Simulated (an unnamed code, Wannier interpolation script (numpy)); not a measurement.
# Strain and the Hall conductivities of FeNi

Aim: follow the Hall conductivities of FeNi as the cell is strained.

Main program and level: unnamed code; PBE, plane waves, spinors with spin–orbit coupling; Wannier interpolation.

## 1. Set-up

Symmetry: R-3m, No. 166, trigonal system. The conventional cell has a = 2.516 Å, b = 2.516 Å, c = 12.395 Å, α = 90.00°, β = 90.00°, γ = 120.00°. Nearest to Fe lie 6 Fe at 2.52 Å and 6 Ni at 2.53 Å. Ni has 6 Ni at 2.52 Å and 6 Fe at 2.53 Å nearest. Farther neighbours are not listed.

Coordinates:

```cif
data_structure
_symmetry_space_group_name_H-M 'P 1'
_symmetry_Int_Tables_number 1
_cell_length_a 4.3795
_cell_length_b 4.3795
_cell_length_c 4.3795
_cell_angle_alpha 33.384
_cell_angle_beta 33.384
_cell_angle_gamma 33.384
_cell_volume 22.65
loop_
_atom_site_label
_atom_site_type_symbol
_atom_site_fract_x
_atom_site_fract_y
_atom_site_fract_z
_atom_site_occupancy
Fe1 Fe 0.00000 0.00000 0.00000 1
Ni2 Ni 0.50000 0.50000 0.50000 1
```

The cell is taken from the Materials Project. The cell comes from a database of computed structures and need not be a phase that has been made.

## 2. SCF on spinors, the unnamed code

Anomalous and spin Hall currents need spin–orbit coupling here, so the states are spinors from the start. The run fixes the density and the energy scale for the windows of the Wannier step. With the coupling on, the direction of the moments lowers the symmetry and decides which components may be finite. A path through the zone is solved too, as a test for the model.

Starting order: parallel moments, majority spin along (0.00, 0.00, 1.00).

input.yaml

```yaml
crystal:
  lattice:
    - [1.2579322376, 0.726267516, 4.1316480627]
    - [-1.2579322376, 0.726267516, 4.1316480627]
    - [0.0, -1.452535032, 4.1316480627]
  atoms:
    - { symbol: Fe, position: [0.0, 0.0, 0.0], spin: 2.8, spin_axis: [0.0, 0.0, 1.0] }
    - { symbol: Ni, position: [0.5, 0.5, 0.5], spin: 1.0, spin_axis: [0.0, 0.0, 1.0] }
kpoints:
  mp_grid: { grid: [10, 10, 10] }
  band_path:
    path:
      - [0.0, 0.0, 0.0]
      - [0.5, 0.5, 0.5]
      - [0.8127338969, 0.1872661031, 0.5]
      - [0.5, -0.1872661031, 0.1872661031]
      - [0.5, 0.0, 0.0]
      - [0.0, 0.0, 0.0]
    npoints: 15
scf:
  occupations: { method: fermi_dirac, width: 0.05 }
  n_extra_bands: 20
  max_iter: 120
hamiltonian:
  xc: pbe
  pseudopotentials: { kind: nc_fr }
magnetization:
  noncollinear: true
  spin_orbit: true
basis:
  ecutwfc: 1070.0
output:
  write_bands: true
  eigenvalues: true
checkpoint:
  write: ck
```

Command:

```console
dft run input.yaml --threads 2 --pin off --max-ram 5120MiB --backend cpu --events-out ev --progress --plain --runs-dir out
```

Numbers of over 12 decimals in the logs are rounded to 6 here.

The log of the run:

```text
Warning: basis.ecutwfc = 1070 eV is below the records' recommended 1333.357926 eV, and the density's cutoff is lower with it unless basis.ecutrho_ratio is high enough to keep the records' density cutoff: compare with a run at a higher cutoff
[...]
k-point 0: bands = [... 30 lower, 17.3910, 17.4355, 17.5808, 17.6573, 17.9276, 17.9325, 18.8623, 18.9353, ... 16 higher]
  k-point 1: bands = [... 30 lower, 16.9444, 17.4352, 17.4763, 17.5704, 17.9232, 18.8349, 19.0437, 19.3342, ... 16 higher]
  k-point 2: bands = [... 30 lower, 17.2783, 17.3879, 17.4348, 17.5051, 17.8964, 18.6324, 19.4656, 20.0785, ... 16 higher]
  k-point 115: bands = [... 30 lower, 16.9593, 16.9605, 17.0745, 17.4442, 17.7318, 17.8296, 18.4965, 18.6057, ... 16 higher]
[key lines of the parts left out:]
SCF converged after 15 iterations
Magnetization: |M| = 3.3483 μB,  M = (+0.0000, -0.0000, +3.3483) μB
Free energy (F): -7975.298063 eV
Fermi energy:    18.368325 eV
```

The job ended after 76 s (2 threads of Intel Xeon Platinum 8375C at 2.90GHz (Ice Lake), shared host; peak memory 0.9 GiB; 2.5 min of CPU time).

Read from the output:

```yaml
fermi_energy: 18.37 eV
magnetization: 3.348 μB
```

The run ends ferromagnetic, in the typed pattern.

The cutoff lies under the one recommended for these potentials, to save time; total energies need not be converged at it.

## 3. The Wannier set

The dense sums are done on a tight-binding model made from this coarse mesh. The frozen window covers the Fermi energy, where the model has to be best; the outer window reaches high to give the trial orbitals states to project on.

Trial orbitals: Fe 4s, Fe 4p, Fe 3d, Ni 4s, Ni 4p and Ni 3d (36 spinor functions). The windows are counted from the Fermi energy of the run before: outer to 48.0 eV above it, frozen to 3.0 eV.

input.yaml, the sections that differ from step 2:

```yaml
kpoints:
  mp_grid: { grid: [10, 10, 10] }
checkpoint:
  read: ck
  post_process_only: true
output:
  wannier:
    kmesh: [6, 6, 6]
    projections:
      - { species: Fe, l: s, shell: 4 }
      - { species: Fe, l: p, shell: 4 }
      - { species: Fe, l: d, shell: 3 }
      - { species: Ni, l: s, shell: 4 }
      - { species: Ni, l: p, shell: 4 }
      - { species: Ni, l: d, shell: 3 }
    seedname: w
    disentanglement: { window: [9.33, 66.37], frozen_window: [9.33, 21.37] }
# crystal, scf, hamiltonian, magnetization, basis: as in step 2
```

The log of the run:

```text
[...]
Fe: the file doesn't list 4p, so it is added from the neutral free atom
Ni: the file doesn't list 4p, so it is added from the neutral free atom
[...]
Crystal: 2 atoms, lattice volume = 22.648 Å³
Basis set: ecut = 1070 eV, 1787 PW (Γ), FFT grids on a1−a3, a2−a3, a3
Bands: 54, of which v1, the nominal top of the filled ones, is band 34 counted from 1 (33 counted from 0)
[...]
--- Band table (eV; the first three rows and the last of 116) ---
  k-point 0: bands = [... 30 lower, 17.3910, 17.4355, 17.5808, 17.6573, 17.9276, 17.9325, 18.8623, 18.9353, ... 16 higher]
  k-point 1: bands = [... 30 lower, 16.9444, 17.4352, 17.4763, 17.5704, 17.9232, 18.8349, 19.0437, 19.3342, ... 16 higher]
  k-point 2: bands = [... 30 lower, 17.2783, 17.3879, 17.4348, 17.5051, 17.8964, 18.6324, 19.4656, 20.0785, ... 16 higher]
  k-point 115: bands = [... 30 lower, 16.9593, 16.9605, 17.0745, 17.4442, 17.7318, 17.8296, 18.4965, 18.6057, ... 16 higher]
[key lines of the parts left out:]
Magnetization: |M| = 3.3483 μB,  M = (+0.0000, -0.0000, +3.3483) μB
Free energy (F): -7975.298063 eV
Fermi energy:    18.368325 eV
```

The job ended after 7.9 min (2 threads; peak memory 2.8 GiB).

The run wrote the overlaps, projections and energies for the next step.

## 4. Berry-phase sums

The Berry curvature peaks sharply where spin–orbit coupling splits states near the Fermi energy, so the sum is repeated on finer meshes, and a temperature smooths the occupation step.

A script picks the subspace from the projections, lowers the spread by a short descent, and takes spin and orbital operators from the orthonormalised projections. Pairs of states closer than 0.02 eV are damped in the spin and orbital sums (the key broadening serves the optics alone). Meshes are rounded to multiples of the Wannier mesh, and the results are averaged over the point group, which imposes its zeros and equalities. The tops of the windows are set anew from the energies on the Wannier mesh. The key l_leaves_out drops the listed p shells from the orbital operator. Vectors are given as (σ_yz, σ_zx, σ_xy). The axis is that of the majority spin, which the programs print as a positive magnetization (up less down electrons); the magnetic moment of electrons points against their spin, so papers that count along it give the other sign.

berry.in

```
seed = w
model = projections
fermi_energy = 18.36833
temperature = 300
threads = 2
electrons = 18
moments = -0.000 -0.000 2.583  0.000 -0.000 0.751
meshes = 18 18 18  30 30 30  48 48 48
reduce_mesh = true
outer_window = 9.33 64.16
frozen_window = 9.33 21.37
subspace_iterations = 15
spread_steps = 150
start = atomic
l_leaves_out = 2 5  # p shells of the metals
broadening = 0.2
plane = -0.5 -0.5 -0.0  1 0 0  0 1 0
plane_points = 61
node_window = 0.2
node_mesh = 14
tight_binding_limit = true
bands_file = bands.tsv
path = 0 0 0  0.5 0.5 0.5  0.8127339 0.1872661 0.5  0.5 -0.1872661 0.1872661  0.5 -0 0  0 0 0
check_window = 1.5
```

Command:

```console
python berry.py berry.in
```

The log of the run:

```text
Wannier interpolation of Berry-phase quantities

 bands 86, functions 36, k-points 216 (6 6 6), neighbours 8
 states in the outer window: 54 to 69; frozen: 20 to 24
 subspace: Omega_I = 20.8285 A^2 after 15 iterations; least singular value of the projections 7.65e-02; spread descent 46 steps; share on the trial orbitals 0.9926
 total spread 33.9866 A^2
   n      centre (A)                     spread (A^2)
   1    0.0000    0.0000    0.0000     1.4023
   2    0.0000    0.0000    0.0000     1.4342
   3    0.0000    0.0000    0.0000     1.6610
   4    0.0000    0.0000    0.0000     1.7352
   5    0.0000    0.0000    0.0000     1.6438
   6    0.0000    0.0000    0.0000     1.7201
[...]
sums are averaged over 12 operations of the point group (6 with time reversal)
 Fermi level of the model for 18 electrons at 300 K: 18.3794 eV (+11 meV from the typed one)

 bands on the path within 1.5 eV of the Fermi level: miss against the run's own, r.m.s. 4.8 meV, largest 46 meV (1115 levels)
 model ready after 39 s

 anomalous Hall conductivity at the Fermi level (S/cm)
   mesh            T = 0: yz          zx          xy    |  T: yz          zx          xy       seconds   points summed
   18   18   18          0.0         0.0      -866.5  |         0.0         0.0      -655.5      12.6      5832
   30   30   30          0.0         0.0     -1250.2  |         0.0         0.0      -678.5       7.8      4104
   48   48   48          0.0         0.0      -813.4  |         0.0         0.0      -582.4      26.2     14040
 mesh 18 18 18: spin Hall z:xy x:yz y:zx    -187.6    1228.6     234.6; orbital    1962.0    1704.0    1520.5; Nernst   0.000   0.000   0.317
 mesh 30 30 30: spin Hall z:xy x:yz y:zx    -214.2     998.6     285.1; orbital    1935.4    1709.7    1534.8; Nernst   0.000   0.000   1.336
 mesh 48 48 48: spin Hall z:xy x:yz y:zx    -144.0    1094.9     225.2; orbital    1955.3    1766.1    1514.7; Nernst   0.000   0.000   0.094
 without the off-diagonal position elements, mesh 30 30 30, at T:         0.0         0.0      -678.4
 largest part removed by the averaging on the shifted mesh 18 18 18 (noise of model and mesh): ahc 241, shc 219, ohc 139

 at the Fermi level, T = 300 K: states below 18.001, density of states 1.560 /eV a cell
 anomalous Nernst conductivity yz zx xy (A/(m K)):     0.000     0.000     0.094
 plasma energies xx yy zz (eV):    6.324    6.324    5.269
 spin moment of the model (muB):    0.000    0.000    3.310
 orbital moment about the atoms (muB):   0.0000   0.0000   0.1186
 spin Hall conductivity ((hbar/e) S/cm); rows current, columns field
   x      -357.6        0.0        0.0
             0.0      357.6     1094.9
             0.0     -225.2        0.0
   y         0.0      357.6    -1094.9
           357.6        0.0        0.0
           225.2        0.0        0.0
   z         0.0     -144.0        0.0
           144.0        0.0        0.0
             0.0        0.0        0.0
 orbital (atom-centred) Hall conductivity ((hbar/e) S/cm); rows current, columns field
   x       367.7        0.0        0.0
             0.0     -367.7     1766.1
             0.0    -1514.7        0.0
   y         0.0     -367.7    -1766.1
          -367.7        0.0        0.0
          1514.7        0.0        0.0
   z         0.0     1955.3        0.0
         -1955.3        0.0        0.0
             0.0        0.0        0.0
[...]
curvature map on 61 x 61 points: largest |Omega| x y z (A^2)       16.1      129.8      254.3

 touching points of neighbouring bands within 0.2 eV: 15 found (28 s; the search isn't exhaustive)
    k (fractional)              lower band  E-EF (eV)  Chern number
  -0.3855   0.4823  -0.3857       20      -0.029 line or unresolved
   0.4823  -0.3855  -0.3857       20      -0.029 line or unresolved
  -0.3858  -0.3858   0.4822       20      -0.029 line or unresolved
   0.3858   0.3858  -0.4822       20      -0.029 line or unresolved
   0.3855  -0.4823   0.3857       20      -0.029 line or unresolved
  -0.4823   0.3855   0.3857       20      -0.029 line or unresolved
  -0.4339  -0.2526  -0.2525       19      -0.052       +1
  -0.2526  -0.4339  -0.2525       19      -0.052       +1
  -0.2526  -0.2526  -0.4339       19      -0.052 line or unresolved
   0.2526   0.4339   0.2525       19      -0.052       -1
   0.4339   0.2526   0.2525       19      -0.052       -1
   0.2526   0.2526   0.4339       19      -0.052 line or unresolved
   0.2704   0.2704  -0.1745       17       0.013       +1
  -0.1744   0.2704   0.2704       17       0.014       +1
   0.2704  -0.1744   0.2704       17       0.014       +1

 done after 126 s
```

Run time: 2.1 min. Hardware: 2 threads; peak memory 0.98 GiB; 3 min of CPU time.

The model follows the run's bands within 1.5 eV of the Fermi energy to 4.8 meV r.m.s. and 46 meV at worst, inside the 50 and 400 meV that were set as limits.

On the meshes from coarse to fine the Hall conductivity along the spin axis at 300 K reads -656, -679 and -582 S/cm. The last step changes it by about 16 %, so the sum is not converged.

On the meshes from coarse to fine the spin Hall component z:xy at 300 K reads -188, -214 and -144 (hbar/e) S/cm. The last step changes it by about 49 %, so the sum is not converged.

T = 300 K, mesh [48, 48, 48]. Table of anomalous Hall conductivity, xy by shift of the Fermi energy, zero at the neutral filling:

shift of the Fermi energy (eV), anomalous Hall conductivity, xy (S/cm) and a bar from the least value:
```
    -1.50       -615 ###################
    -1.40       -381 #####################
    -1.35       -144 ########################
    -1.25       -672 ##################
    -1.20       -913 ###############
    -1.10      -1386 ##########
    -1.00      -1781 #####
    -0.95      -1721 ######
    -0.85      -1807 #####
    -0.75      -2226 
    -0.70      -1149 ############
    -0.60       -583 ###################
    -0.55       -685 ##################
    -0.45      -1001 ##############
    -0.35       -426 #####################
    -0.30       -299 ######################
    -0.20       -169 ########################
    -0.10       -180 ########################
    -0.05       -404 #####################
     0.00       -582 ###################
     0.05       -396 #####################
     0.10       -149 ########################
     0.20       -193 #######################
     0.30       -320 ######################
     0.35       -147 ########################
     0.45       -124 ########################
     0.55        -82 #########################
     0.60         80 ###########################
     0.70        374 ##############################
     0.75        317 #############################
     0.85        -97 #########################
     0.95       -185 ########################
     1.00       -239 #######################
     1.10       -348 ######################
     1.20       -200 #######################
     1.25       -259 #######################
     1.35       -244 #######################
     1.40       -138 ########################
     1.50        155 ###########################
```

T = 300 K, mesh [48, 48, 48]. Spin Hall conductivity, z:xy against shift of the Fermi energy, zero at the neutral filling:

```csv
shift of the Fermi energy (eV),"spin Hall conductivity, z:xy ((hbar/e) S/cm)"
-1.50,-404
-1.35,158
-1.20,293
-1.05,802
-0.95,1128
-0.80,922
-0.65,459
-0.50,164
-0.35,89.2
-0.20,146
-0.05,-12.5
0.00,-144
0.05,-113
0.20,-39.6
0.35,-98.1
0.50,-59.1
0.65,213
0.80,102
0.95,16
1.05,-34.4
1.20,3.8
1.35,35.9
1.50,48.9
```

## 5. The state with spin–orbit coupling, the unnamed code

The cell is changed (axial strain +0.020, counted from the unstrained cell), and the chain is run anew.

Starting order: parallel moments, majority spin along (0.00, 0.00, 1.00).

The cell differs from the one that the last finished run ended in (a 4.380 → 4.453 Å, b 4.380 → 4.453 Å, c 4.380 → 4.453 Å, α 33.4 → 32.5°, β 33.4 → 32.5°, γ 33.4 → 32.5°).

input.yaml, the sections that differ from step 3:

```yaml
crystal:
  lattice:
    - [1.24553851, 0.719112, 4.21428102]
    - [-1.24553851, 0.719112, 4.21428102]
    - [0.0, -1.43822399, 4.21428102]
  atoms:
    - { symbol: Fe, position: [0.0, 0.0, 0.0], spin: 2.8, spin_axis: [0.0, 0.0, 1.0] }
    - { symbol: Ni, position: [0.5, 0.5, 0.5], spin: 1.0, spin_axis: [0.0, 0.0, 1.0] }
kpoints:
  mp_grid: { grid: [10, 10, 10] }
  band_path:
    path:
      - [0.0, 0.0, 0.0]
      - [0.5, 0.5, 0.5]
      - [0.8139220239, 0.1860779761, 0.5]
      - [0.4999999995, -0.1860779752, 0.1860779756]
      - [0.5000000002, 9.0e-10, 0.0]
      - [0.0, 0.0, 0.0]
    npoints: 15
output:
  write_bands: true
  eigenvalues: true
checkpoint:
  write: ck
# scf, hamiltonian, magnetization, basis: as in step 3
```

Command:

```console
dft run input.yaml --threads 2 --pin off --max-ram 5120MiB --backend cpu --events-out ev --progress --plain --runs-dir out
```

The log of the run:

```text
[...]
Crystal: 2 atoms, lattice volume = 22.648 Å³
Basis set: ecut = 1070 eV, 1811 PW (Γ), FFT grids on a1−a3, a2−a3, a3
Bands: 54, of which v1, the nominal top of the filled ones, is band 34 counted from 1 (33 counted from 0)
Symmetry: 6 space group operations + 6 with time reversal
[...]
k-points: 116 of 1000 (time reversal used)
[...]
k-point 0: bands = [... 30 lower, 17.4850, 17.5320, 17.5461, 17.6331, 17.6337, 17.6383, 18.8108, 18.8848, ... 16 higher]
  k-point 1: bands = [... 30 lower, 16.9525, 17.3337, 17.5184, 17.5501, 17.8727, 18.7777, 19.0041, 19.1557, ... 16 higher]
  k-point 2: bands = [... 30 lower, 17.3055, 17.3403, 17.4237, 17.5598, 17.8350, 18.5701, 19.4572, 20.1161, ... 16 higher]
  k-point 115: bands = [... 30 lower, 16.9391, 17.0084, 17.1209, 17.3159, 17.7798, 17.8784, 18.4981, 18.6080, ... 16 higher]
[key lines of the parts left out:]
SCF converged after 17 iterations
Magnetization: |M| = 3.3483 μB,  M = (-0.0000, +0.0000, +3.3483) μB
Free energy (F): -7975.282638 eV
Fermi energy:    18.358422 eV
```

The job ended after 83 s (2 threads; peak memory 0.9 GiB; 2.7 min of CPU time).

Numbers from this step:

- Fermi energy: 18.36 eV
- magnetization: 3.348 μB

The run ends ferromagnetic, in the typed pattern.

## 6. Overlaps and projections

The Wannier step is made anew for this run.

Trial orbitals: Fe 4s, Fe 4p, Fe 3d, Ni 4s, Ni 4p and Ni 3d (36 spinor functions). The windows are counted from the Fermi energy of the run before: outer to 48.0 eV above it, frozen to 3.0 eV.

input.yaml, the sections that differ from step 5:

```yaml
kpoints:
  mp_grid: { grid: [10, 10, 10] }
checkpoint:
  read: ck
  post_process_only: true
output:
  wannier:
    kmesh: [6, 6, 6]
    projections:
      - { species: Fe, l: s, shell: 4 }
      - { species: Fe, l: p, shell: 4 }
      - { species: Fe, l: d, shell: 3 }
      - { species: Ni, l: s, shell: 4 }
      - { species: Ni, l: p, shell: 4 }
      - { species: Ni, l: d, shell: 3 }
    seedname: w
    disentanglement: { window: [9.33, 66.36], frozen_window: [9.33, 21.36] }
# crystal, scf, hamiltonian, magnetization, basis: as in step 5
```

The log of the run:

```text
[...]
Fe: the file doesn't list 4p, so it is added from the neutral free atom
Ni: the file doesn't list 4p, so it is added from the neutral free atom
[...]
Crystal: 2 atoms, lattice volume = 22.648 Å³
Basis set: ecut = 1070 eV, 1811 PW (Γ), FFT grids on a1−a3, a2−a3, a3
Bands: 54, of which v1, the nominal top of the filled ones, is band 34 counted from 1 (33 counted from 0)
[...]
--- Band table (eV; the first three rows and the last of 116) ---
  k-point 0: bands = [... 30 lower, 17.4850, 17.5320, 17.5461, 17.6331, 17.6337, 17.6383, 18.8108, 18.8848, ... 16 higher]
  k-point 1: bands = [... 30 lower, 16.9525, 17.3337, 17.5184, 17.5501, 17.8727, 18.7777, 19.0041, 19.1557, ... 16 higher]
  k-point 2: bands = [... 30 lower, 17.3055, 17.3403, 17.4237, 17.5598, 17.8350, 18.5701, 19.4572, 20.1161, ... 16 higher]
  k-point 115: bands = [... 30 lower, 16.9391, 17.0084, 17.1209, 17.3159, 17.7798, 17.8784, 18.4981, 18.6080, ... 16 higher]
[key lines of the parts left out:]
Magnetization: |M| = 3.3483 μB,  M = (+0.0000, +0.0000, +3.3483) μB
Free energy (F): -7975.282638 eV
Fermi energy:    18.358422 eV
```

The job ended after 8.4 min (2 threads; peak memory 2.8 GiB).

The run warns that some states missed the solver's threshold; the test on the path below shows whether that reached the model.

The run wrote the overlaps, projections and energies for the next step.

(Continued in part 2 of 2.)

[Logs and program files are shortened in this print: banners, set-up blocks, solver, clock and traceback lines can be left out without a mark of their own.]

[Logs are printed without paths, hosts, clocks, repeated set-up lines and the standing remarks that a program may print on its own settings, such as how far it seeks lower states.]

[Hosts, paths, dates, database ids (printed as entryN), source tags and the programs' standing remarks are cut or masked in the printed files.]

[Where a cell is said to come from a database of computed structures, the database is the Materials Project.]

[Lattice constants of own cells that a recipe calls measured were typed without a cited source.]
